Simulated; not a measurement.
# EuFe2As2: parallel and opposed starts

A self-consistent run ends on one state, which hangs on the start. Several orders of EuFe2As2 are therefore started and their energies compared.

Calculated with an electronic-structure code; PBEsol with U = 6 eV on Eu f; plane-wave spin-polarised DFT, collinear, default PAW files, self-consistent single point.

### 1. Set-up

It takes space group Fmmm (No. 69, orthorhombic). Conventional cell: a = 5.498 Å, b = 5.555 Å, c = 12.059 Å, α = 90.00°, β = 90.00°, γ = 90.00°. Nearest to Eu lie 8 As at 3.21 to 3.23 Å. Nearest to Fe lie 4 As at 2.38 Å. Nearest to As lie 4 Fe at 2.38 Å and 4 Eu at 3.21 to 3.23 Å. Farther neighbours are not listed.

### 2. Start 1: ferro +++

A self-consistent run from these starting moments shows which magnetic state they lead to.

All moments start parallel, the simplest order.

File input.yaml:

```yaml
crystal:
  lattice:
    - [0.0, 2.7773, 6.0295]
    - [2.74915, 0.0, 6.0295]
    - [2.74915, 2.7773, 0.0]
  atoms:
    - { symbol: Eu, position: [0.0, 0.0, 0.0], spin: 7.0 }
    - { symbol: Fe, position: [0.75, 0.75, 0.75], spin: 2.8 }
    - { symbol: Fe, position: [0.25, 0.25, 0.25], spin: 2.8 }
    - { symbol: As, position: [0.3632, 0.3632, 0.6368] }
    - { symbol: As, position: [0.6368, 0.6368, 0.3632] }
magnetization:
  spin_polarized: true
kpoints:
  mp_grid: { grid: [10, 10, 10] }
hamiltonian:
  xc: pbesol
  hubbard:
    sites: [{ species: Eu, l: f, u_eff: 6.0 }]
    projectors: ortho-atomic
scf:
  occupations: { method: fermi_dirac, width: 0.1 }
  lower_state_search: "off"
checkpoint:
  write: ground.run
  compress: false
  write_wavefunctions: false
  write_every: 100000
```

Started as:

```console
dft run input.yaml --threads 4 --pin off --max-ram 8192MiB --backend cpu --events-out ev --progress --plain --runs-dir out
```

Then come: start 2: ferri ++−; run 3 (antiferro q=(1/2,1/2,0) +−+−+−); run 4 (antiferro q=(0,1/2,1/2) +−+−−+); run 5 (antiferro q=(1/2,0,1/2) +−+−+−); ranking; check by the couplings. Settings of the main run: cutoff 420 eV, 10×10×10 k-mesh, Fermi-Dirac occupations, smearing width 0.1 eV, search for lower states off, start orbitals atoms, PAW set soft 2.

In doubt: couplings from runs with rigid moments are approximate, which bears on exchange couplings and what follows from them.

Q: Predict the largest site moment in that state.

Of the runs that finished, the antiferromagnetic state from the start «antiferro q=(1/2,0,1/2) +−+−+−» lies lowest, with moments up to 6.91 μB, 8.6 meV a magnetic atom below the next, another antiferromagnetic state. A coupling run on the lowest state with moments reads a negative rotation (-12 meV a cell at q = (0.00, -0.50, -0.50) of its cell, a point of a coarse mesh), so another order, collinear or not, may lie lower; for orders in the ranking the self-consistent energies outweigh this reading. The couplings rank the orders as the self-consistent runs do; the largest miss is 47.9 meV, on an order at 56.2 meV.

| Item | Value |
| --- | --- |
| lowest state found | antiferromagnetic (started as antiferro q=(1/2,0,1/2) +−+−+−) |
| largest site moment in that state | 6.91 μB |
| net moment a cell in that state | 0 μB |
| next state | antiferromagnetic, 8.56 meV a magnetic atom higher |

These are free energies at a smearing of 0.1 eV; extrapolated to zero width the step to the next state is 10.8 meV a magnetic atom.

Wall times in the study that this comes from, which may hold more runs than are used here (PBEsol+U, spin-polarised, EuFe2As2, cutoff 420 eV), all on 4 threads of Arm Neoverse V1, shared host:

| run | atoms | k-mesh | runs | wall time |
| --- | --- | --- | --- | --- |
| SCF | 5 | 10×10×10 | 2 | 1.9 to 2.3 min each |
| SCF | 10 | 5×10×10 | 2 | 99 s to 2.6 min each |
| SCF | 10 | 10×5×10 | 1 | 1.9 min |
| SCF, exchange couplings and bands, from a saved state | 10 | 5×10×10 | 1 | 21 min |

Each time is that of one step. Some steps read the files of earlier runs, which need not all be listed here.

[Logs and program files are shortened in this print: banners, set-up blocks, solver, clock and traceback lines can be left out without a mark of their own.]

[Logs are printed without paths, hosts, clocks, repeated set-up lines and the standing remarks that a program may print on its own settings, such as how far it seeks lower states.]

[Hosts, paths, dates, database ids (printed as entryN), source tags and the programs' standing remarks are cut or masked in the printed files.]

[Where a cell is said to come from a database of computed structures, the database is the Materials Project.]
